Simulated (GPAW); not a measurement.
# Cost against accuracy in the optics of HgTe (Coloradoite)

Settings are changed, step by step, from a base run on HgTe (Coloradoite). The cell comes from an older database entry, whose edges can differ from later determinations, mostly by under a per cent.

Main program and level: GPAW 26.7.0; DFT, PBE, plane-wave PAW (GPAW data sets), scalar-relativistic, RPA, optical limit.

Report form: the programs' logs are mostly left out.

The database entry behind the starting cell differs from later determinations by our own check (about 0.5 % short), so it need not match the best structure at ambient conditions.

## (1) The starting structure

Symmetry: F-43m, No. 216, cubic system. Conventional cell: a = 6.429 Å, b = 6.429 Å, c = 6.429 Å, α = 90.00°, β = 90.00°, γ = 90.00°. Nearest to Hg lie 4 Te at 2.78 Å. Te has 4 Hg at 2.78 Å nearest. Farther neighbours and most contacts between anions are not listed.

## (2) Ground state

First the ground state: is it a metal or has it a gap?

This step: DFT, PBE, plane-wave PAW (GPAW data sets), scalar-relativistic, ground state (GPAW 26.7.0).

The input, gs.py:

```python
from ase import Atoms
from ase.dft.bandgap import bandgap
from gpaw import GPAW, PW, FermiDirac

atoms = Atoms(['Hg', 'Te'],
              cell=[[0.000000000000, 3.214500000000, 3.214500000000],
                    [3.214500000000, 0.000000000000, 3.214500000000],
                    [3.214500000000, 3.214500000000, 0.000000000000]],
              scaled_positions=[[0.000000000000, 0.000000000000, 0.000000000000],
                                [0.750000000000, 0.750000000000, 0.750000000000]],
              pbc=[True, True, True])
atoms.calc = GPAW(mode=PW(500), xc='PBE', kpts={'size': (6, 6, 6), 'gamma': True},
                  occupations=FermiDirac(0.05), maxiter=150, txt='gs.txt')
print('energy (eV)', atoms.get_potential_energy())
print('Fermi level (eV)', atoms.calc.get_fermi_level())
print('valence electrons', atoms.calc.get_number_of_electrons())
print('gap (eV)', bandgap(atoms.calc, output=None)[0])
print('direct gap (eV)', bandgap(atoms.calc, direct=True, output=None)[0])
atoms.calc.write('gs.gpw')
```

Command:

```bash
$ OMP_NUM_THREADS=1 python gs.py
```

It took 10 s on 1 thread of Arm Neoverse V1, shared host; peak memory 0.15 GiB.

Read-outs, printed or worked out from the files:

- energy: -4.415 eV
- Fermi energy: 4.736 eV
- electrons: 24

There are states at the Fermi level within the smearing, so the occupations stay smeared and the carriers get a Drude term.

## (3) Bands for the response

At the fixed density, many empty bands are solved on the mesh of the response, since the spectrum sums over them.

This step: DFT, PBE, plane-wave PAW (GPAW data sets), scalar-relativistic, bands at fixed density (GPAW 26.7.0).

The input, nscf.py:

```python
from ase.dft.bandgap import bandgap
from gpaw import GPAW, FermiDirac

calc = GPAW('gs.gpw').fixed_density(kpts={'size': (9, 9, 9), 'gamma': True}, nbands=51, convergence={'bands': 45},
                                    occupations=FermiDirac(0.05), txt='nscf.txt')
print('gap (eV)', bandgap(calc, output=None)[0])
print('direct gap (eV)', bandgap(calc, direct=True, output=None)[0])
print('top band over the Fermi level (eV)', min(calc.get_eigenvalues(kpt=k)[44] for k in range(len(calc.get_ibz_k_points()))) - calc.get_fermi_level())
calc.write('full.gpw', mode='all')
```

Command:

```bash
$ OMP_NUM_THREADS=1 python nscf.py
```

Run time: 74 s. Hardware: 1 thread; peak memory 0.21 GiB.

## (4) Dielectric function, RPA

Transitions between filled and empty bands, summed over the zone, give the optical response, so mesh, band count and broadening shape it.

The induced potential is part of this response.

This step: DFT, PBE, plane-wave PAW (GPAW data sets), scalar-relativistic, RPA, optical limit (GPAW 26.7.0).

The input, df.py:

```python
from gpaw.response.df import DielectricFunction

df = DielectricFunction('full.gpw', frequencies={'type': 'nonlinear', 'domega0': 0.03, 'omega2': 8},
                        ecut=60,
                        eta=0.15,
                        nbands=45,
                        rate=0.1,
                        txt='df.txt')
for direction in ['x']:
    df.get_dielectric_function(xc='RPA', direction=direction, filename=f'df_{direction}.csv')
```

Command:

```bash
$ OMP_NUM_THREADS=1 python df.py
```

The job ended after 14 s (1 thread; peak memory 0.33 GiB).

Numbers from this step:

* centre of weight of the strongest loss peak in the window: 15.10 eV

The Im ε, E ∥ x has structure finer than the step of the table below, so its rows give means over 0.5 eV, whole bins alone (the curve runs from 0.305 to 21.9 eV). Peaks (eV: height): 0.81: 10.7, 1.45: 12.5, 2.66: 9.82, 3.68: 8.40, 4.61: 9.87.

Sum at mesh points, not converged in k. Table of Im ε, E ∥ x by photon energy; means over each step:

```
photon energy (eV)  Im ε, E ∥ x
               1.0         7.06
               1.5         10.6
               2.0         9.31
               2.5         8.97
               3.0         6.65
               3.5         7.41
               4.0         7.76
               4.5         9.34
               5.0         6.46
               5.5         5.83
               6.0         5.73
               6.5         4.78
               7.0         3.61
               7.5         2.76
               8.0         2.07
               8.5         1.74
               9.0         1.53
               9.5         1.68
              10.0         1.79
              10.5         1.21
              11.0         1.05
              11.5        0.970
              12.0        0.894
              12.5        0.835
              13.0        0.764
              13.5        0.645
              14.0        0.621
              14.5        0.612
              15.0        0.513
              15.5        0.557
              16.0        0.445
              16.5        0.411
              17.0        0.474
              17.5        0.493
              18.0        0.477
              18.5        0.465
              19.0        0.432
              19.5        0.406
              20.0        0.371
              20.5        0.313
              21.0        0.349
              21.5        0.377
```

## (5) ALDA kernel

ALDA on top of RPA lets exchange and correlation respond too.

This step: DFT, PBE, plane-wave PAW (GPAW data sets), scalar-relativistic, linear-response TDDFT with the ALDA kernel, optical limit (GPAW 26.7.0).

Changes to df.py since step 4:

```diff
@@ -9,2 +9,2 @@
 for direction in ['x']:
-    df.get_dielectric_function(xc='RPA', direction=direction, filename=f'df_{direction}.csv')
+    df.get_dielectric_function(xc='ALDA', direction=direction, filename=f'df_{direction}.csv')
```

Command:

```bash
$ OMP_NUM_THREADS=1 python df.py
```

Elapsed: 16 s, on 1 thread; peak memory 0.9 GiB.

The Im ε has structure finer than the step of the table below, so its rows give means over 0.5 eV, whole bins alone (the curve runs from 0.305 to 21.9 eV). Peaks (eV: height): base run 0.81: 10.7, 1.45: 12.5, 2.66: 9.82, 3.68: 8.40, 4.61: 9.87; ALDA kernel 0.81: 10.9, 1.45: 13.1, 2.66: 10.5, 3.68: 8.93, 4.29: 10.2, 5.97: 6.57.

The runs together. The Im ε by photon energy; means over each step:

```
photon energy (eV)  base run  ALDA kernel
               1.0      7.06         7.28
               1.5      10.6         11.1
               2.0      9.31         9.77
               2.5      8.97         9.54
               3.0      6.65         7.04
               3.5      7.41         7.95
               4.0      7.76         8.29
               4.5      9.34         9.68
               5.0      6.46         6.52
               5.5      5.83         6.00
               6.0      5.73         5.96
               6.5      4.78         4.88
               7.0      3.61         3.57
               7.5      2.76         2.73
               8.0      2.07         2.06
               8.5      1.74         1.78
               9.0      1.53         1.65
               9.5      1.68         1.85
              10.0      1.79         1.74
              10.5      1.21         1.14
              11.0      1.05         1.03
              11.5     0.970        0.969
              12.0     0.894        0.895
              12.5     0.835        0.850
              13.0     0.764        0.761
              13.5     0.645        0.650
              14.0     0.621        0.641
              14.5     0.612        0.620
              15.0     0.513        0.514
              15.5     0.557        0.557
              16.0     0.445        0.440
              16.5     0.411        0.417
              17.0     0.474        0.489
              17.5     0.493        0.503
              18.0     0.477        0.486
              18.5     0.465        0.474
              19.0     0.432        0.438
              19.5     0.406        0.404
              20.0     0.371        0.366
              20.5     0.313        0.306
              21.0     0.349        0.349
              21.5     0.377        0.366
```

## (6) What came out

```yaml
centre_of_weight_of_the_strongest_loss_peak_in_the_window_first_axis: 15.1 eV
```

**Reading.** The carriers' damping of 0.1 eV is typed, not computed; it shapes the response at the lowest energies. Spin-orbit coupling is left out although heavy atoms are present. In this version of GPAW the matrix elements of the optical limit are incomplete, which can lower ε − 1 by up to a tenth where first-row anions or d states rule, and shift it by more in d metals. GPAW's carrier term has the form −ωp²/(ω + i·rate)², which damps like twice the rate and fails at low energy, so the curves leave the lowest energies out. In the base run the sum runs over mesh points 0.19 Å⁻¹ apart with no interpolation, so peaks are partly noise of the mesh, and the Drude plasma energy, a sum over the Fermi surface, isn't converged.

[Machine, clock and banner lines and Python warnings are left out of the logs.]

[Logs are printed without paths, hosts, clocks, repeated set-up lines and the standing remarks that a program may print on its own settings, such as how far it seeks lower states.]

[Hosts, paths, dates, database ids (printed as entryN), source tags and the programs' standing remarks are cut or masked in the printed files.]
